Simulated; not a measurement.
# Moving the knobs of a GW run on HfS3 (layers cut from the bulk crystal)

Aim: change settings of a G0W0 run on HfS3 (layers cut from the bulk crystal) and see what moves.

Method: G0W0 on PBEsol, plane waves, PAW; PAW set soft_1.

In doubt: GW ran without a cut-off Coulomb interaction for the vacuum (step 4), so the values of those runs are not to be relied on.

## 1. Starting point

The cell holds 8 atoms: 6 S and 2 Hf. Cell: a = 4.992 Å, b = 3.539 Å, c = 34.800 Å, α = 90.0°, β = 90.0°, γ = 90.0°. It derives from HfS3. Vacuum lies along c.

The structure was relaxed with PBEsol-D3(BJ). The runs that relaxed it are not among those shown. Spin-orbit coupling is left out unless a step names it. The Coulomb interaction is cut off across the vacuum.

## 2. The base run: 2×4×1 mesh, 195 empty bands, screening to 27 eV, PAW set soft_1 files

G0W0 replaces the xc potential by the self-energy, built once from these orbitals. Only a window of levels is corrected, while the sums run over the empty bands that the input names. This step takes PAW set soft_1 files.

input.yaml reads:

```yaml
crystal:
  lattice:
    - [4.9917651798, 0.0, 0.0]
    - [0.0, 3.5386691292, 0.0]
    - [0.0, 0.0, 34.8]
  atoms:
    - { symbol: S, position: [0.4648247669, 0.75, 0.4163416915] }
    - { symbol: S, position: [0.8839803999, 0.75, 0.4163493427] }
    - { symbol: Hf, position: [0.6743789987, 0.25, 0.4605706274] }
    - { symbol: S, position: [0.1743810998, 0.25, 0.4861492344] }
    - { symbol: S, position: [0.6743778502, 0.75, 0.5138507656] }
    - { symbol: Hf, position: [0.1743799513, 0.75, 0.5394293726] }
    - { symbol: S, position: [0.9647785501, 0.25, 0.5836506573] }
    - { symbol: S, position: [0.3839341831, 0.25, 0.5836583085] }
  periodic: [true, true, false]
kpoints:
  mp_grid: { grid: [2, 4, 1] }
hamiltonian:
  xc: pbesol
  pseudopotentials: { kind: paw, paw: { folder: soft_1 }, xc_functional: pbe }
scf:
  occupations: { method: fixed }
gw:
  n_empty_bands: 195
  ecut_chi: 27.0
  qp_bands: [v2, c2]
  qp_kpoints: band_edges
  screening: { model: contour_deformation }
```

Run with:

```
dft run input.yaml --threads 4 --pin off --max-ram 17510MiB --backend cpu --events-out ev --progress --plain --runs-dir out
```

Numbers of over 12 decimals in the logs are rounded to 6 here.

The log of the run:

```text
Engine: dft, x86_64-unknown-linux-gnu
Pseudopotentials: kind: paw
Pseudopotential: S, paw, valence charge 6, recommended cutoff 420 eV (normal), soft_1/S.paw
Pseudopotential: Hf, paw, valence charge 26, recommended cutoff 420 eV (normal), soft_1/Hf.paw
Functional definition: PBEsol
  exchange = pbesol_x
  correlation = pbesol_c
Crystal: 8 atoms, lattice volume = 614.714 Å³
Basis set: ecut = 420 eV, 12035 PW (Γ)
Bands: 53, of which v1, the nominal top of the filled ones, is band 44 counted from 1 (43 counted from 0)
Symmetry: 4 space group operations
Space group: P21/m (ITA 11), of the structure as read, at distance tolerance 8.5e-5 Å
k-points: 6 of 8
Non-local potential: S, projectors of the file, l = 0: 2, l = 1: 2, l = 2: 1
Non-local potential: Hf, projectors of the file, l = 0: 3, l = 1: 2, l = 2: 2, l = 3: 3
PAW form: soft (Blöchl's): semilocal exchange-correlation on the pseudo side does not see the compensation charge
PAW frozen core: S, regenerated for the run's functional, and the local potential with it (the file was generated under x = pbe(κ = 0.804, μ = 0.219515), c = pbe(β = 0.066725))
PAW frozen core: Hf, regenerated for the run's functional, and the local potential with it (the file was generated under x = pbe(κ = 0.804, μ = 0.219515), c = pbe(β = 0.066725))
PAW one-centre angular grid: S, 110 points (default); XC on 64 Gauss nodes
PAW one-centre angular grid: Hf, 590 points (default); XC on 64 Gauss nodes
Initial density: superposition of atomic densities (neutral atoms: chi_scale 0, normalization atom)
Initial wavefunctions: pseudopotential atomic-orbital guess
Functional: x = pbesol(κ = 0.804, μ = 0.123457), c = pbesol(β = 0.046)
SCF iter   1: F=—  HF=-36517.883430 eV  |F-HF|=—  |Δ(HF+E_count)|=         —  Δρ=2.34e-2  dr2=4.48e0  ethr=3.10e-3  ⟨swp⟩=7.2  Hψ=1616  notcnv=0  defer=42
preconditioner: auto → Resta (q_TF=auto, 1.973 Å⁻¹)  ε∞=2.2  [insulator: Δε(μ)=1.340 eV  Ē_g=11.377 eV  n_scr=72 (ndim 8)  ℏωp=12.7 eV  f_vac=0.726  ε∞_Penn≈2.2  vacuum switching on, ρ_ref=9.4e-3 e/Å³]
SCF iter   2: F=—  HF=-36516.613873 eV  |F-HF|=—  |Δ(HF+E_count)|=    1.27e0  Δρ=1.02e-2  dr2=4.73e-1  ethr=3.10e-3  ⟨swp⟩=3.8  Hψ=740  notcnv=0  defer=40
SCF iter   3: F=—  HF=-36516.525226 eV  |F-HF|=—  |Δ(HF+E_count)|=   8.86e-2  Δρ=3.84e-3  dr2=9.68e-2  ethr=5.37e-4  ⟨swp⟩=3.7  Hψ=679  notcnv=0  defer=42
SCF iter   4: F=—  HF=-36516.509603 eV  |F-HF|=—  |Δ(HF+E_count)|=   1.56e-2  Δρ=1.50e-3  dr2=1.24e-2  ethr=1.10e-4  ⟨swp⟩=3.7  Hψ=739  notcnv=0  defer=42
SCF iter   5: F=—  HF=-36516.509795 eV  |F-HF|=—  |Δ(HF+E_count)|=   1.92e-4  Δρ=3.88e-4  dr2=3.21e-3  ethr=1.41e-5  ⟨swp⟩=4.7  Hψ=651  notcnv=0  defer=42
[...]
E_vpaw       = -181.623043  (= ΣTr[D̂ρ^β])
  E_aug_tail   = 0.000184  (compensation charges beyond the density's cutoff)
  E_ewald      = 119714.640470
  E_core_change = 2.873809  (= ΣΔE_core)
  E_smearing   = -0.000000  (= −TS)
  E_closure    = 0.000000  (closes the sum)
  Σ components = -36516.509522   (vs F -36516.509522, Δ=0.00e0)
--- Band table (eV; the first three rows and the last of 6) ---
  k-point 0: bands = [... 40 lower, -6.2345, -6.0927, -5.9292, -5.8905, -4.9286, -4.1110, -1.9709 (-1.9709°), -1.8695 (-1.8694°), ... 5 higher]
  k-point 1: bands = [... 40 lower, -7.0136, -6.8736, -6.5696, -6.4821, -3.2875, -2.8796, -1.8727, -1.7512, ... 5 higher]
  k-point 2: bands = [... 40 lower, -7.7734, -7.7734, -6.7052, -6.7052, -2.2060, -2.2060, -1.5857, -1.5857, ... 5 higher]
  k-point 5: bands = [... 40 lower, -7.5534, -7.5534, -6.9892, -6.9892, -4.4092, -4.4092, -2.2474, -2.2474, ... 5 higher]
  ° read free of the cell's end (the report's vacuum.weakly_bound_levels)
--- G₀W₀: contour deformation, 7 samples at zero and on the imaginary axis and 1 off it, 8 q-points, 195 empty bands' worth ---
  eigenvalues of the whole cell's RPA ε∞ on this k-mesh (on a slab, of 1 + 4πα/V) = 1.2061, 3.8305, 3.8883; static W/v taken at q = 0 is 0.442048
  bands read: the sum over 239 bands ends inside a degenerate multiplet in 2 slots, whose members it reads at an even weight; the widest, k=2: bands 239 to 240 (counted from 1) at 1/2 each
  gw.qp_kpoints: band_edges: 3 of 6 stored k-points solved, in 1 pass; an edge of the gap read off the rows below is read off those points alone
    valence top: of the k-points left out ik 1 came nearest to being solved in a further pass, in band 44 (counted from 1, as in the quasiparticle table): it holds the edge there only if its correction is more favourable than any solved in that band by at least 0.592 eV; those differ by 0.131 eV
    conduction bottom: of the k-points left out ik 5 came nearest to being solved in a further pass, in band 45 (counted from 1, as in the quasiparticle table): it holds the edge there only if its correction is more favourable than any solved in that band by at least 0.519 eV; those differ by 0.109 eV
    ik  band        ε_KS         Σx   Σc(E_QP)       V_xc       Z   E_QP_lin       E_QP  E_QP is
     0    43     -5.9292   -18.7337     2.4109   -16.4233  0.7572    -5.8289    -5.8286  root
     0    44     -5.8905   -18.9137     2.5728   -16.4527  0.7606    -5.7791    -5.7788  root
     0    45     -4.9286    -9.4434    -3.6557   -14.1559  0.7705    -3.8349    -3.8718  root
     0    46     -4.1110   -10.0340    -3.9619   -15.1273  0.7606    -2.9225    -2.9796  root
     3    43     -6.0426   -18.5774     2.4440   -16.1856  0.7543    -5.9905    -5.9904  root
     3    44     -6.0425   -18.5774     2.4439   -16.1856  0.7543    -5.9904    -5.9903  root
     3    45     -4.6082   -10.0503    -3.5178   -14.6979  0.7501    -3.4227    -3.4784  root
     3    46     -4.6079   -10.0505    -3.5178   -14.6981  0.7501    -3.4224    -3.4782  root
     4    43     -6.7990   -17.9206     2.5255   -15.3755  0.7425    -6.8186    -6.8187  root
     4    44     -6.7989   -17.9205     2.5253   -15.3755  0.7425    -6.8184    -6.8184  root
     4    45     -4.5039    -9.9231    -3.6454   -14.7339  0.7467    -3.2730    -3.3384  root
     4    46     -4.5039    -9.9231    -3.6454   -14.7339  0.7467    -3.2730    -3.3384  root
[key lines of the parts left out:]
SCF converged after 10 iterations
Free energy (F): -36516.509522 eV
Fermi energy:    -5.890540 eV
```

It took 28 s on 4 threads of Intel Xeon 6975P-C (Granite Rapids), shared host; peak memory 2.1 GiB.

Numbers from this step:

* bands summed: 239
* plane waves in the screening matrix: 207
* q-points in the mesh: 8
* G0W0 gap on the mesh: 1.907 eV
* k of the valence top: 0, 0, 0
* k of the conduction bottom: 0, 0, 0
* starting gap on the mesh: 0.9619 eV
* Z at the valence top: 0.7606
* Z at the conduction bottom: 0.7705
* least direct G0W0 gap on the computed points: 1.907 eV

The gap on the mesh goes from 0.96 eV to 1.91 eV, a correction of +0.95 eV. Between the two edge states, bare exchange in place of the xc potential would open the gap by 7.17 eV, and correlation takes back 6.23 eV.

## 3. Variant: taller cell

The cell differs from the one that the last finished run ended in (c 34.800 → 46.800 Å).

input.yaml reads:

```yaml
crystal:
  lattice:
    - [4.9917651798, 0.0, 0.0]
    - [0.0, 3.5386691292, 0.0]
    - [0.0, 0.0, 46.8]
  atoms:
    - { symbol: S, position: [0.4648247669, 0.75, 0.4377925399] }
    - { symbol: S, position: [0.8839803999, 0.75, 0.4377982292] }
    - { symbol: Hf, position: [0.6743789987, 0.25, 0.4706807229] }
    - { symbol: S, position: [0.1743810998, 0.25, 0.4897007127] }
    - { symbol: S, position: [0.6743778502, 0.75, 0.5102992873] }
    - { symbol: Hf, position: [0.1743799513, 0.75, 0.5293192771] }
    - { symbol: S, position: [0.9647785501, 0.25, 0.5622017708] }
    - { symbol: S, position: [0.3839341831, 0.25, 0.5622074601] }
  periodic: [true, true, false]
kpoints:
  mp_grid: { grid: [2, 4, 1] }
hamiltonian:
  xc: pbesol
  pseudopotentials: { kind: paw, paw: { folder: soft_1 }, xc_functional: pbe }
scf:
  occupations: { method: fixed }
gw:
  n_empty_bands: 263
  ecut_chi: 27.0
  qp_bands: [v2, c2]
  qp_kpoints: band_edges
  screening: { model: contour_deformation }
```

The log of the run:

```text
[...]
Crystal: 8 atoms, lattice volume = 826.685 Å³
Basis set: ecut = 420 eV, 16155 PW (Γ)
Bands: 53, of which v1, the nominal top of the filled ones, is band 44 counted from 1 (43 counted from 0)
[... 1 set-up line as in the run before ...]
[...]
k-points: 6 of 8
[...]
SCF iter   1: F=—  HF=-36517.885238 eV  |F-HF|=—  |Δ(HF+E_count)|=         —  Δρ=2.02e-2  dr2=4.48e0  ethr=3.10e-3  ⟨swp⟩=7.2  Hψ=1613  notcnv=0  defer=42
[...]
SCF iter  10: F=-36516.509557 eV  HF=-36516.509557 eV  |F-HF|=3.10e-8  |Δ(HF+E_count)|=   1.28e-7  Δρ=2.58e-6  dr2=5.51e-8  ethr=1.14e-10  ⟨swp⟩=20.8  Hψ=2250  notcnv=0
SCF 1 converged in 10 iterations: F = -36516.509557 eV  dr2 = 5.51e-8
[...]
NSCF: frozen V_eff on 6 k-points
G₀W₀ screening: q 1/6
[... further progress lines ...]
SCF converged after 10 iterations
Free energy (F): -36516.509557 eV
[...]
Internal energy: -36516.509557 eV  (E = F + TS)
E sigma→0 (E₀):  -36516.509557 eV
Fermi energy:    -5.890388 eV
[...]
--- Band table (eV; the first three rows and the last of 6) ---
  k-point 0: bands = [... 40 lower, -6.2343, -6.0926, -5.9291, -5.8904, -4.9285, -4.1108, -1.9707 (-1.9707°), -1.8693 (-1.8693°), ... 5 higher]
  k-point 1: bands = [... 40 lower, -7.0135, -6.8735, -6.5695, -6.4820, -3.2873, -2.8795, -1.8726, -1.7511, ... 5 higher]
  k-point 2: bands = [... 40 lower, -7.7732, -7.7732, -6.7051, -6.7051, -2.2058, -2.2058, -1.5855, -1.5855, ... 5 higher]
  k-point 5: bands = [... 40 lower, -7.5533, -7.5533, -6.9890, -6.9890, -4.4091, -4.4091, -2.2472, -2.2472, ... 5 higher]
  ° read free of the cell's end (the report's vacuum.weakly_bound_levels)
[...]
0    43     -5.9291   -18.7338     2.4085   -16.4234  0.7572    -5.8311    -5.8308  root
     0    44     -5.8904   -18.9137     2.5698   -16.4527  0.7607    -5.7820    -5.7817  root
     0    45     -4.9285    -9.4433    -3.6591   -14.1559  0.7705    -3.8383    -3.8749  root
     0    46     -4.1108   -10.0339    -3.9647   -15.1273  0.7606    -2.9254    -2.9822  root
     3    43     -6.0425   -18.5775     2.4409   -16.1856  0.7544    -5.9935    -5.9934  root
     3    44     -6.0424   -18.5774     2.4409   -16.1856  0.7544    -5.9933    -5.9933  root
     3    45     -4.6081   -10.0503    -3.5212   -14.6979  0.7502    -3.4264    -3.4817  root
     3    46     -4.6078   -10.0505    -3.5211   -14.6981  0.7502    -3.4261    -3.4815  root
     4    43     -6.7989   -17.9207     2.5224   -15.3755  0.7425    -6.8216    -6.8217  root
     4    44     -6.7987   -17.9205     2.5223   -15.3755  0.7425    -6.8214    -6.8214  root
     4    45     -4.5038    -9.9231    -3.6487   -14.7339  0.7468    -3.2768    -3.3417  root
     4    46     -4.5038    -9.9231    -3.6487   -14.7339  0.7468    -3.2768    -3.3417  root
```

Run time: 45 s. Hardware: 4 threads; peak memory 3.2 GiB; 2.9 min of CPU time.

The G0W0 gap on the mesh is 1.907 eV.

Against the base:

```csv
setting,base,variant
empty bands,195,263
cell height (Å),34.8,46.8
```

```csv
quantity,variant,base
starting gap on the mesh,0.962,0.962
G0W0 gap on the mesh,1.907,1.907
least direct G0W0 gap on the computed points,1.907,1.907
Z at the valence top,0.761,0.761
Z at the conduction bottom,0.771,0.770
```

## 4. Variant: repeated sheets, Coulomb interaction not cut

The cell differs from the one that the last finished run ended in (c 46.800 → 29.800 Å).

input.yaml reads:

```yaml
crystal:
  lattice:
    - [4.9917651798, 0.0, 0.0]
    - [0.0, 3.5386691292, 0.0]
    - [0.0, 0.0, 29.8]
  atoms:
    - { symbol: S, position: [0.4648247669, 0.75, 0.4023050626] }
    - { symbol: S, position: [0.8839803999, 0.75, 0.4023139975] }
    - { symbol: Hf, position: [0.6743789987, 0.25, 0.4539549609] }
    - { symbol: S, position: [0.1743810998, 0.25, 0.4838252804] }
    - { symbol: S, position: [0.6743778502, 0.75, 0.5161747196] }
    - { symbol: Hf, position: [0.1743799513, 0.75, 0.5460450391] }
    - { symbol: S, position: [0.9647785501, 0.25, 0.5976860025] }
    - { symbol: S, position: [0.3839341831, 0.25, 0.5976949374] }
  periodic: [true, true, true]
kpoints:
  mp_grid: { grid: [2, 4, 1] }
hamiltonian:
  xc: pbesol
  pseudopotentials: { kind: paw, paw: { folder: soft_1 }, xc_functional: pbe }
scf:
  occupations: { method: fixed }
gw:
  n_empty_bands: 167
  ecut_chi: 27.0
  qp_bands: [v2, c2]
  qp_kpoints: band_edges
  screening: { model: contour_deformation }
```

The log of the run:

```text
[...]
Crystal: 8 atoms, lattice volume = 526.393 Å³
Basis set: ecut = 420 eV, 10273 PW (Γ)
Bands: 53, of which v1, the nominal top of the filled ones, is band 44 counted from 1 (43 counted from 0)
[... 1 set-up line as in the run before ...]
[...]
k-points: 6 of 8
[...]
SCF iter   1: F=—  HF=-36517.883716 eV  |F-HF|=—  |Δ(HF+E_count)|=         —  Δρ=2.53e-2  dr2=4.50e0  ethr=3.10e-3  ⟨swp⟩=5.7  Hψ=1380  notcnv=0  defer=38
[...]
SCF iter  10: F=-36516.509666 eV  HF=-36516.509666 eV  |F-HF|=4.07e-10  |Δ(HF+E_count)|=   4.62e-8  Δρ=8.03e-7  dr2=6.45e-9  ethr=1.14e-10  ⟨swp⟩=16.2  Hψ=1404  notcnv=0
SCF 1 converged in 10 iterations: F = -36516.509666 eV  dr2 = 6.45e-9
[...]
G₀W₀ screening: q 1/6
[... further progress lines ...]
SCF converged after 10 iterations
Free energy (F): -36516.509666 eV
[...]
Internal energy: -36516.509666 eV  (E = F + TS)
E sigma→0 (E₀):  -36516.509666 eV
Fermi energy:    -1.397216 eV
[...]
--- Band table (eV; the first three rows and the last of 6) ---
  k-point 0: bands = [... 40 lower, -1.7411, -1.5993, -1.4359, -1.3972, -0.4353, 0.3823, 2.5225, 2.6239, ... 5 higher]
  k-point 1: bands = [... 40 lower, -2.5203, -2.3803, -2.0763, -1.9888, 1.2058, 1.6137, 2.6206, 2.7421, ... 5 higher]
  k-point 2: bands = [... 40 lower, -3.2801, -3.2801, -2.2119, -2.2119, 2.2874, 2.2874, 2.9076, 2.9076, ... 5 higher]
  k-point 5: bands = [... 40 lower, -3.0601, -3.0601, -2.4959, -2.4959, 0.0841, 0.0841, 2.2459, 2.2459, ... 5 higher]
[...]
0    43     -1.4359   -18.7563     2.4895   -16.4233  0.7573    -1.2800    -1.2794  root
     0    44     -1.3972   -18.9536     2.6517   -16.4527  0.7607    -1.2470    -1.2465  root
     0    45     -0.4353    -9.4107    -3.6492   -14.1559  0.7708     0.6995     0.6607  root
     0    46      0.3823   -10.0035    -3.9550   -15.1273  0.7609     1.6112     1.5512  root
     3    43     -1.5493   -18.6265     2.5226   -16.1856  0.7544    -1.4678    -1.4676  root
     3    44     -1.5492   -18.6265     2.5228   -16.1856  0.7544    -1.4674    -1.4672  root
     3    45     -0.1149   -10.0154    -3.5320   -14.6979  0.7502     1.0925     1.0356  root
     3    46     -0.1146   -10.0157    -3.5321   -14.6981  0.7502     1.0927     1.0357  root
     4    43     -2.3057   -17.9739     2.6076   -15.3755  0.7425    -2.2965    -2.2965  root
     4    44     -2.3055   -17.9737     2.6075   -15.3755  0.7425    -2.2962    -2.2962  root
     4    45     -0.0106    -9.9070    -3.6539   -14.7339  0.7468     1.2271     1.1624  root
     4    46     -0.0106    -9.9070    -3.6539   -14.7339  0.7468     1.2271     1.1624  root
```

Elapsed: 17 s, on 4 threads; peak memory 1.7 GiB; 62 s of CPU time.

Against the base:

```csv
setting,base,variant
empty bands,195,167
cell height (Å),34.8,29.8
Coulomb cut-off,across the vacuum,none
```

```csv
quantity,variant,base
starting gap on the mesh,0.962,0.962
G0W0 gap on the mesh,1.907,1.907
least direct G0W0 gap on the computed points,1.907,1.907
Z at the valence top,0.761,0.761
Z at the conduction bottom,0.771,0.770
```

## 5. What came out

```
base                                         : 1.91 eV, 28 s
taller cell                                  : 1.91 eV, 45 s
repeated sheets, Coulomb interaction not cut : 1.91 eV, 17 s
```

**Reading.** Taller cell: the gap moves by −0.0003 eV. The variant differs from the base in empty bands and cell height together, so the change can't be laid to one of them. Repeated sheets, Coulomb interaction not cut: the gap moves by +0.0002 eV; such settings are too crude to quote. The variant differs from the base in empty bands, cell height and Coulomb cut-off together, so the change can't be laid to one of them. All runs here use a coarse mesh and modest cutoffs; they test settings and are not final values. Mesh or cutoff lie under what a gap needs, so these runs test behaviour and cost; their gaps are not to be quoted. The mesh in the plane is coarse for a sheet; gap and any exciton binding can still move on denser ones. The many-body steps are scalar-relativistic: spin-orbit coupling is not in them.

[Paths, hosts, dates, memory and timing lines, banners, echoed tables and standing remarks are left out of the program output.]

[Logs are printed without paths, hosts, clocks, repeated set-up lines and the standing remarks that a program may print on its own settings, such as how far it seeks lower states.]

[Runs of the session that timed out or met a known fault of the program may be left out.]

[Cells called generated may have been cut or substituted from an entry of the Crystallography Open Database or the Materials Project.]

[Hosts, paths, dates, database ids (printed as entryN), source tags and the programs' standing remarks are cut or masked in the printed files.]
